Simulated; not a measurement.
# The gap of SrZrO3 (P4mm): a ladder of methods and an error budget

Wanted: the gap of SrZrO3 (P4mm) by functionals, hybrids and G0W0, carried to the basis limit, with what remains uncertain.

Main program and level: unnamed code; density functionals, hybrids, G0W0, plane waves, PAW.

### Step 1. Set-up

The structure is tetragonal, space group P4mm (No. 99). The conventional cell has a = 4.177 Å, b = 4.177 Å, c = 4.275 Å, α = 90.00°, β = 90.00°, γ = 90.00°. Nearest to Sr lie 12 O at 2.68 to 3.34 Å. Zr has 6 O at 2.03 to 2.25 Å nearest. O has 2 Zr at 2.03 to 2.25 Å and 4 Sr at 2.97 Å nearest. O has 2 Zr at 2.10 Å and 4 Sr at 2.68 to 3.34 Å nearest. Farther neighbours and most contacts between anions are not listed.

Structure file:

```cif
data_structure
_symmetry_space_group_name_H-M 'P4mm'
_symmetry_Int_Tables_number 99
_cell_length_a 4.1769
_cell_length_b 4.1769
_cell_length_c 4.2750
_cell_angle_alpha 90.000
_cell_angle_beta 90.000
_cell_angle_gamma 90.000
_cell_volume 74.58
loop_
_atom_site_label
_atom_site_type_symbol
_atom_site_symmetry_multiplicity
_atom_site_Wyckoff_symbol
_atom_site_fract_x
_atom_site_fract_y
_atom_site_fract_z
_atom_site_occupancy
Sr1 Sr 1 b 0.50000 0.50000 0.55898 1
Zr1 Zr 1 a 0.00000 0.00000 0.00460 1
O1 O 1 a 0.00000 0.00000 0.47900 1
O2 O 2 c 0.50000 0.00000 0.95071 1
```

The cell and positions are those that the Materials Project relaxed with its own functionals (PBE, PBE+U or r2SCAN), kept fixed.

### Step 2. LDA bands

The cheap functional maps the bands first; the places of the edges decide which points the dearer methods must see.

This step: DFT, LDA, plane waves, PAW; PAW set soft_1.

Input file input.yaml:

```yaml
crystal:
  lattice:
    - [4.176861, 0.0, 0.0]
    - [0.0, 4.176861, 0.0]
    - [0.0, 0.0, 4.274988]
  atoms:
    - { symbol: Sr, position: [0.5, 0.5, 0.558984] }
    - { symbol: Zr, position: [0.0, 0.0, 0.004599] }
    - { symbol: O, position: [0.0, 0.0, 0.479002] }
    - { symbol: O, position: [0.5, 0.0, 0.950708] }
    - { symbol: O, position: [0.0, 0.5, 0.950708] }
kpoints:
  mp_grid: { grid: [6, 6, 6] }
  band_path:
    path:
      - [[0.0, 0.0, 0.0], [0.0, 0.5, 0.0], [0.5, 0.5, 0.0], [0.0, 0.0, 0.0], [0.0, 0.0, 0.5], [0.0, 0.5, 0.5], [0.5, 0.5, 0.5], [0.0, 0.0, 0.5]]
      - [[0.0, 0.5, 0.0], [0.0, 0.5, 0.5]]
      - [[0.5, 0.5, 0.0], [0.5, 0.5, 0.5]]
    npoints: 10
hamiltonian:
  xc: lda
  pseudopotentials: { kind: paw, paw: { folder: soft_1 }, xc_functional: pbe }
scf:
  occupations: { method: fermi_dirac, width: 0.02 }
  n_extra_bands: 5
output:
  eigenvalues: true
  write_density: true
  write_potential: true
  elf: true
  volumetric_format: npy
```

On the command line:

```bash
$ dft run input.yaml --threads 3 --pin off --max-ram 92160MiB --backend cuda --events-out ev --progress --plain --runs-dir out --devices 1 --max-vram 13GiB
```

Numbers of over 12 decimals in the logs are rounded to 6 here.

What it wrote:

```text
scf.n_extra_bands = 5 over 20 filled bands (N_el = 40.0): the run solves 25 bands
GPUs: using 1 of 1 available (devices: 1).
Engine: dft, x86_64-unknown-linux-gnu
Pseudopotentials: kind: paw
Pseudopotential: Sr, paw, valence charge 10, recommended cutoff 420 eV (normal), soft_1/Sr.paw
Pseudopotential: Zr, paw, valence charge 12, recommended cutoff 420 eV (normal), soft_1/Zr.paw
Pseudopotential: O, paw, valence charge 6, recommended cutoff 420 eV (normal), soft_1/O.paw
Functional definition: SPW92
  exchange = slater_x
  correlation = pw_c
device memory: the entry about to start is reckoned to put 1.7 GiB on a device that reports 35.5 GiB free (of which the cap on the GPU budget leaves the run 13.0 GiB)
GPU FFT provider: cuFFT
GPU libraries: cuBLAS 13.8.2, cuFFT 12.4.0, cuSOLVER 12.3.4
Crystal: 5 atoms, lattice volume = 74.582 Å³
Basis set: ecut = 420 eV, 1407 PW (Γ)
Bands: 25, of which v1, the nominal top of the filled ones, is band 20 counted from 1 (19 counted from 0)
Symmetry: 8 space group operations
Space group: P4mm (ITA 99), of the structure as read, at distance tolerance 4.2e-5 Å
k-points: 40 of 216 (time reversal used)
Non-local potential: Sr, projectors of the file, l = 0: 3, l = 1: 2, l = 2: 2
Non-local potential: Zr, projectors of the file, l = 0: 3, l = 1: 2, l = 2: 2, l = 3: 1
Non-local potential: O, projectors of the file, l = 0: 2, l = 1: 2, l = 2: 1
PAW form: soft (Blöchl's): semilocal exchange-correlation on the pseudo side does not see the compensation charge
PAW frozen core: Sr, regenerated for the run's functional, and the local potential with it (the file was generated under x = pbe(κ = 0.804, μ = 0.219515), c = pbe(β = 0.066725))
PAW frozen core: Zr, regenerated for the run's functional, and the local potential with it (the file was generated under x = pbe(κ = 0.804, μ = 0.219515), c = pbe(β = 0.066725))
PAW frozen core: O, regenerated for the run's functional, and the local potential with it (the file was generated under x = pbe(κ = 0.804, μ = 0.219515), c = pbe(β = 0.066725))
PAW one-centre angular grid: Sr, 110 points (default); XC on 64 Gauss nodes
PAW one-centre angular grid: Zr, 590 points (default); XC on 64 Gauss nodes
PAW one-centre angular grid: O, 110 points (default); XC on 64 Gauss nodes
Initial density: superposition of atomic densities (chi_scale 0.1, normalization cell, long waves kept (reshape's long-wave potential 0.00 eV rms))
Initial wavefunctions: pseudopotential atomic-orbital guess
GPU buffer pool allocated for 27000 grid points (all kernels)
GPU transforms: local potential and band sums: pruned to the plane-wave sphere, on 27×27×30
Functional: x = slater, c = lda
SCF iter   1: F=—  HF=-9197.164117 eV  |F-HF|=—  |Δ(HF+E_count)|=         —  Δρ=5.82e-2  dr2=1.91e0  ethr=3.10e-3  ⟨swp⟩=9.4  Hψ=6183  notcnv=0
preconditioner: auto → Resta (q_TF=auto, 2.459 Å⁻¹)  ε∞=4.4  [insulator: Δε(μ)=2.618 eV  Ē_g=12.849 eV  σ=0.020 eV  W_gap=1.00  n_scr=18 (ndim 8)  ℏωp=23.6 eV  f_vac=0.000  D(μ)=0.00/eV (n_scr^D=0)  ε∞_Penn≈4.4]
SCF iter   2: F=—  HF=-9196.810090 eV  |F-HF|=—  |Δ(HF+E_count)|=   3.54e-1  Δρ=2.54e-2  dr2=5.49e-1  ethr=3.10e-3  ⟨swp⟩=2.9  Hψ=2040  notcnv=0  defer=40
SCF iter   3: F=—  HF=-9196.725902 eV  |F-HF|=—  |Δ(HF+E_count)|=   8.42e-2  Δρ=1.40e-2  dr2=1.34e-1  ethr=1.37e-3  ⟨swp⟩=2.6  Hψ=1694  notcnv=0  defer=40
SCF iter   4: F=—  HF=-9196.700215 eV  |F-HF|=—  |Δ(HF+E_count)|=   2.57e-2  Δρ=3.29e-3  dr2=6.20e-3  ethr=3.34e-4  ⟨swp⟩=2.8  Hψ=1942  notcnv=0  defer=40
SCF iter   5: F=—  HF=-9196.702035 eV  |F-HF|=—  |Δ(HF+E_count)|=   1.82e-3  Δρ=3.64e-3  dr2=8.03e-3  ethr=1.55e-5  ⟨swp⟩=2.2  Hψ=1979  notcnv=0  defer=40
SCF iter   6: F=—  HF=-9196.700391 eV  |F-HF|=—  |Δ(HF+E_count)|=   1.64e-3  Δρ=3.00e-4  dr2=5.96e-5  ethr=1.55e-5  ⟨swp⟩=2.0  Hψ=1626  notcnv=0  defer=40
SCF iter   7: F=—  HF=-9196.700465 eV  |F-HF|=—  |Δ(HF+E_count)|=   7.39e-5  Δρ=5.13e-5  dr2=2.80e-6  ethr=1.49e-7  ⟨swp⟩=2.4  Hψ=1800  notcnv=0  defer=40
SCF iter   8: F=—  HF=-9196.700465 eV  |F-HF|=—  |Δ(HF+E_count)|=   1.12e-8  Δρ=1.20e-5  dr2=1.40e-7  ethr=7.00e-9  ⟨swp⟩=2.4  Hψ=1659  notcnv=0  defer=40
SCF iter   9: F=-9196.700465 eV  HF=-9196.700465 eV  |F-HF|=3.22e-9  |Δ(HF+E_count)|=   5.17e-9  Δρ=2.73e-6  dr2=6.57e-9  ethr=2.50e-10  ⟨swp⟩=9.8  Hψ=3250  notcnv=0
SCF 1 converged in 9 iterations: F = -9196.700465 eV  dr2 = 6.57e-9
[...]
device memory: the entry about to start is reckoned to put 2.2 GiB on a device that reports 35.5 GiB free (of which the cap on the GPU budget leaves the run 13.0 GiB)
NSCF: frozen V_eff on 93 k-points, pencils in batches of 32, up to order 112
SCF converged after 9 iterations
Free energy (F): -9196.700465 eV
Harris-Foulkes:  -9196.700465 eV  (|F-HF|=3.22e-9)
Internal energy: -9196.700465 eV  (E = F + TS)
E sigma→0 (E₀):  -9196.700465 eV
Fermi energy:    9.613900 eV
--- Per-component energies (eV) ---
  E_band       = -208.043808
  E_kinetic    = 1049.315657
  E_local      = -2375.529353  (includes V_loc(G=0)·N_el)
  E_nonlocal   = 475.103134
  E_hartree    = 763.637604
  E_xc         = -539.516335
  E_vxc        = -611.116688  (∫ρ·V_xc dr)
  E_paw        = -5904.916581  (= ΣΔE_a)
  E_vpaw       = -273.092558  (= ΣTr[D̂ρ^β])
  E_aug_tail   = 0.002312  (compensation charges beyond the density's cutoff)
  E_ewald      = -2665.752204
  E_core_change = 0.955299  (= ΣΔE_core)
  E_smearing   = -0.000000  (= −TS)
  E_closure    = 0.000000  (closes the sum)
  Σ components = -9196.700465   (vs F -9196.700465, Δ=0.00e0)
--- Band table (eV; the first three rows and the last of 40) ---
  k-point 0: bands = [... 16 lower, 6.9692, 7.4430, 7.4430, 7.6127, 11.2035, 11.7890, 11.7890, 12.0404, ... 1 higher]
  k-point 1: bands = [... 16 lower, 6.7405, 6.9713, 7.5053, 7.5053, 11.2761, 12.2318, 12.2318, 12.5593, ... 1 higher]
  k-point 2: bands = [... 16 lower, 6.4291, 6.4429, 7.5501, 7.5501, 11.4365, 13.1670, 13.1670, 13.7480, ... 1 higher]
  k-point 39: bands = [... 16 lower, 4.8691, 7.8388, 7.9694, 7.9694, 14.0866, 14.0866, 14.2663, 14.2988, ... 1 higher]
```

It took 9.6 s on 1 × NVIDIA H100 80GB HBM3 (shared by 6 runs) with 3 threads of AMD EPYC 7R13 (Zen 3), shared host; peak memory 0.94 GiB; 6.8 s of CPU time.

Reading the cycles: dr2 is the Hartree energy of the density residual (eV), the measure of convergence; HF is the Harris–Foulkes estimate of the energy, which meets the free energy F at convergence.

This step gave:

| Property | Result |
| --- | --- |
| filled bands | 20 |
| gap | 3.223 eV |
| valence top at | R |
| conduction bottom at | Γ |
| least direct gap | 3.591 eV |

The gap is indirect, with the least direct gap 0.37 eV higher.

The electronic bands at the labelled points (eV, zero at the top of the highest nominally filled band):

| point | band 17 | band 18 | band 19 | band 20 | band 21 | band 22 | band 23 | band 24 |
| --- | --- | --- | --- | --- | --- | --- | --- | --- |
| Γ | -1.01 | -0.54 | -0.54 | -0.37 | 3.22 | 3.81 | 3.81 | 4.06 |
| halfway | -1.29 | -1.21 | -0.69 | -0.42 | 3.82 | 4.29 | 4.41 | 5.12 |
| X | -1.73 | -1.40 | -0.74 | -0.48 | 4.05 | 5.11 | 5.39 | 6.37 |
| halfway | -1.47 | -1.17 | -0.63 | -0.59 | 4.56 | 5.36 | 5.88 | 6.35 |
| M | -1.26 | -1.26 | -0.75 | -0.19 | 5.49 | 5.49 | 6.47 | 6.55 |
| halfway | -1.38 | -1.10 | -0.74 | -0.50 | 4.37 | 4.51 | 4.96 | 5.87 |
| Γ | -1.01 | -0.54 | -0.54 | -0.37 | 3.22 | 3.81 | 3.81 | 4.06 |
| halfway | -1.41 | -1.41 | -0.45 | -0.45 | 3.37 | 4.71 | 4.71 | 5.13 |
| Z | -1.67 | -1.65 | -0.42 | -0.42 | 3.55 | 5.72 | 5.72 | 6.45 |
| halfway | -1.60 | -1.30 | -0.62 | -0.46 | 4.55 | 5.74 | 5.74 | 6.46 |
| R | -1.43 | -1.35 | -0.72 | 0.00 | 5.53 | 5.75 | 6.13 | 6.21 |
| halfway | -2.06 | -0.64 | -0.49 | -0.01 | 5.76 | 5.84 | 6.18 | 6.30 |
| A | -3.11 | -0.14 | -0.01 | -0.01 | 6.11 | 6.11 | 6.29 | 6.32 |
| halfway | -2.06 | -0.85 | -0.56 | -0.42 | 5.07 | 5.81 | 5.90 | 6.48 |
| Z | -1.67 | -1.65 | -0.42 | -0.42 | 3.55 | 5.72 | 5.72 | 6.45 |
| jump to X | -1.73 | -1.40 | -0.74 | -0.48 | 4.05 | 5.11 | 5.39 | 6.37 |
| halfway | -1.62 | -1.24 | -0.73 | -0.46 | 4.88 | 5.45 | 5.47 | 6.42 |
| R | -1.43 | -1.35 | -0.72 | 0.00 | 5.53 | 5.75 | 6.13 | 6.21 |
| jump to M | -1.26 | -1.26 | -0.75 | -0.19 | 5.49 | 5.49 | 6.47 | 6.55 |
| halfway | -2.19 | -0.50 | -0.50 | -0.17 | 5.78 | 5.78 | 6.48 | 6.49 |
| A | -3.11 | -0.14 | -0.01 | -0.01 | 6.11 | 6.11 | 6.29 | 6.32 |

Electrostatic potential energy in the ac plane at fractional y = 0.000, with atoms of Zr and O within 0.2 Å of it. With pseudopotentials it is smooth inside the atoms' cores, unlike the true potential.

Ten even steps from '0' (-50 eV) to '9' (14 eV), each cell a mean:
```
00268521368510
12578633478731
56789976899875
88999999999988
88999999999998
45899999999974
13799999999952
13799999999952
45899999999974
78999999999998
66899999999876
23589999998742
00368865788510
00258632478400
```
Columns run along a (4.2 Å; values clipped at the 3rd and 97th percentile), rows up along c (4.3 Å). Atoms in or near the plane, at fractional coordinates: Zr at (0.00, 0.00), O at (0.00, 0.48), O at (0.50, 0.95).

Valence density in the ac plane at fractional y = 0.000, with atoms of Zr and O within 0.2 Å of it. It is the smooth field of the valence electrons, not physical close to the nuclei.

Ten even steps from '_' (0.0 e/Å³) to '@' (8.0 e/Å³), each cell a mean:
```
++==::....--%%@@**::__..--++
----..____..++**--..____..--
..__________......________..
____________________________
..________________________..
==--____________________..--
@@++..__________________::**
%%++..__________________::**
==::____________________..--
....______________________..
..________________________..
--::____________________..::
++==::____..::::..____..--==
==++--..__::++##==..__..==++
```
Columns run along a (4.2 Å), rows up along c (4.3 Å). Atoms in or near the plane, at fractional coordinates: Zr at (0.00, 0.00), O at (0.00, 0.48), O at (0.50, 0.95).

### Step 3. LDA+SOC

Spin-orbit coupling can split or shift the edges; a non-collinear run measures by how much.

This step: DFT, LDA with spin-orbit coupling, plane waves, PAW; PAW set soft_1.

input.yaml, the sections that differ from step 2:

```yaml
kpoints:
  mp_grid: { grid: [6, 6, 6] }
  band_path:
    path:
      - [0.0, 0.0, 0.0]
      - [0.0, 0.5, 0.0]
      - [0.5, 0.5, 0.0]
      - [0.0, 0.0, 0.5]
      - [0.0, 0.5, 0.5]
      - [0.5, 0.5, 0.5]
    npoints: 1
hamiltonian:
  xc: lda
  pseudopotentials: { kind: paw_fr, paw: { folder: soft_1 }, xc_functional: pbe }
scf:
  occupations: { method: fixed }
  n_extra_bands: 10
magnetization:
  noncollinear: true
  spin_orbit: true
# crystal, output: as in step 2
```

What it wrote:

```text
[...]
GPUs: using 1 of 1 available (devices: 1).
[...]
non-collinear run that drives no moment, with spin-orbit: no starting moment large enough to seed its density (crystal.atoms[].spin), no starting occupations that ask for one, no magnetisation constraint and no magnetic field, so the semilocal B_xc is pinned to zero
[...]
GPU FFT provider: cuFFT
[...]
k-point 0: bands = [... 36 lower, 7.4701, 7.4701, 7.6184, 7.6184, 11.1997, 11.1997, 11.7573, 11.7573, ... 6 higher]
  k-point 1: bands = [... 36 lower, 7.4675, 7.4675, 7.5390, 7.5390, 11.2730, 11.2730, 12.2001, 12.2001, ... 6 higher]
  k-point 2: bands = [... 36 lower, 7.5029, 7.5029, 7.5912, 7.5912, 11.4339, 11.4339, 13.1331, 13.1331, ... 6 higher]
  k-point 39: bands = [... 36 lower, 7.9610, 7.9610, 7.9719, 7.9719, 14.0813, 14.0813, 14.0865, 14.0865, ... 6 higher]
[key lines of the parts left out:]
SCF converged after 9 iterations
Magnetization: |M| = 0.0000 μB,  M = (+0.0000, +0.0000, +0.0000) μB
Free energy (F): -9198.118637 eV
Fermi energy:    7.977375 eV
```

Wall time 15 s (1 × NVIDIA H100 80GB HBM3 (shared by 6 runs) with 3 threads); peak memory 1 GiB.

Numbers from this step:

```yaml
gap: 3.222 eV
valence_top_at: R
conduction_bottom_at: Γ
least_direct_gap: 3.581 eV
```

The gap is that of LDA.

### Step 4. HSE06

HSE06 mixes in a quarter of exact exchange at short range. Exchange couples all pairs of k points, which makes a full band path dear, so levels are read on the mesh and at chosen points.

This step: DFT, HSE06, plane waves, PAW; PAW set soft_1.

input.yaml, as its differences from that of step 3:

```diff
@@ -12,3 +12,3 @@
 kpoints:
-  mp_grid: { grid: [6, 6, 6] }
+  mp_grid: { grid: [4, 4, 4] }
   band_path:
@@ -23,15 +23,8 @@
 hamiltonian:
-  xc: lda
-  pseudopotentials: { kind: paw_fr, paw: { folder: soft_1 }, xc_functional: pbe }
+  xc: hse06
+  pseudopotentials: { kind: paw, paw: { folder: soft_1 } }
 scf:
   occupations: { method: fixed }
-  n_extra_bands: 10
-magnetization:
-  noncollinear: true
-  spin_orbit: true
+  n_extra_bands: 5
 output:
   eigenvalues: true
-  write_density: true
-  write_potential: true
-  elf: true
-  volumetric_format: npy
```

What it wrote:

```text
[...]
GPUs: using 1 of 1 available (devices: 1).
[...]
davidson cushion auto → on  (no smearing: the cushion is to keep the highest requested band from converging to the state above it; pin scf.eigensolver.cushion to override)
[...]
GPU FFT provider: cuFFT
GPU libraries: cuBLAS 13.8.2, cuFFT 12.4.0, cuSOLVER 12.3.4
Crystal: 5 atoms, lattice volume = 74.582 Å³
Basis set: ecut = 420 eV, 1407 PW (Γ)
[...]
Fermi energy:    7.352978 eV
[...]
--- Band table (eV; the first three rows and the last of 18) ---
  k-point 0: bands = [... 16 lower, 6.2752, 6.7526, 6.7526, 6.8823, 12.1898, 12.7645, 12.7645, 13.1001, ... 1 higher]
  k-point 1: bands = [... 16 lower, 5.8829, 5.8829, 6.8243, 6.8243, 12.3472, 13.7124, 13.7124, 14.1943, ... 1 higher]
  k-point 2: bands = [... 16 lower, 5.6071, 5.6396, 6.8437, 6.8437, 12.5284, 14.8170, 14.8170, 15.5939, ... 1 higher]
  k-point 17: bands = [... 16 lower, 4.0583, 7.2051, 7.3398, 7.3398, 15.1829, 15.1829, 15.3682, 15.5018, ... 1 higher]
[key lines of the parts left out:]
Free energy (F): -9443.683417 eV
```

Wall time 22 s (1 × NVIDIA H100 80GB HBM3 (shared by 6 runs) with 3 threads); peak memory 1.3 GiB; 22 s of CPU time.

Numbers from this step:

```
gap                  : 4.837 eV
valence top at       : R
conduction bottom at : Γ
least direct gap     : 5.308 eV
```

The gap stands +1.61 eV against LDA.

### Step 5. PBE0

PBE0 keeps its quarter of exact exchange at all distances, which suits crystals with ε∞ near 4 best.

This step: DFT, PBE0, plane waves, PAW; PAW set soft_1.

input.yaml, as its differences from that of step 4:

```diff
@@ -23,3 +23,3 @@
 hamiltonian:
-  xc: hse06
+  xc: pbe0
   pseudopotentials: { kind: paw, paw: { folder: soft_1 } }
```

What it wrote:

```text
[...]
GPUs: using 1 of 1 available (devices: 1).
[...]
GPU FFT provider: cuFFT
GPU libraries: cuBLAS 13.8.2, cuFFT 12.4.0, cuSOLVER 12.3.4
Crystal: 5 atoms, lattice volume = 74.582 Å³
Basis set: ecut = 420 eV, 1407 PW (Γ)
Bands: 25, of which v1, the nominal top of the filled ones, is band 20 counted from 1 (19 counted from 0)
Symmetry: 8 space group operations
[...]
k-points: 18 of 64 (time reversal used)
[...]
Fermi energy:    6.956323 eV
[...]
--- Band table (eV; the first three rows and the last of 18) ---
  k-point 0: bands = [... 16 lower, 5.8817, 6.3643, 6.3643, 6.4925, 12.5524, 13.1298, 13.1298, 13.4324, ... 1 higher]
  k-point 1: bands = [... 16 lower, 5.4812, 5.4812, 6.4343, 6.4343, 12.7114, 14.0894, 14.0894, 14.5380, ... 1 higher]
  k-point 2: bands = [... 16 lower, 5.1988, 5.2290, 6.4519, 6.4519, 12.8945, 15.2059, 15.2059, 15.9581, ... 1 higher]
  k-point 17: bands = [... 16 lower, 3.6380, 6.8106, 6.9449, 6.9449, 15.5531, 15.5531, 15.7357, 15.8834, ... 1 higher]
[key lines of the parts left out:]
Free energy (F): -9443.494181 eV
```

Wall time 27 s (1 × NVIDIA H100 80GB HBM3 (shared by 6 runs) with 3 threads); peak memory 1.3 GiB.

This step gave:

```yaml
gap: 5.596 eV
valence_top_at: R
conduction_bottom_at: Γ
least_direct_gap: 6.060 eV
```

The gap stands +2.37 eV against LDA.

(Part 1 of 3 ends here.)

[Paths, hosts, dates, memory and timing lines, banners, echoed tables and standing remarks are left out of the program output.]

[Logs are printed without paths, hosts, clocks, repeated set-up lines and the standing remarks that a program may print on its own settings, such as how far it seeks lower states.]

[Runs of the session that timed out or met a known fault of the program may be left out.]

[Cells called generated may have been cut or substituted from an entry of the Crystallography Open Database or the Materials Project.]

[Hosts, paths, dates, database ids (printed as entryN), source tags and the programs' standing remarks are cut or masked in the printed files.]
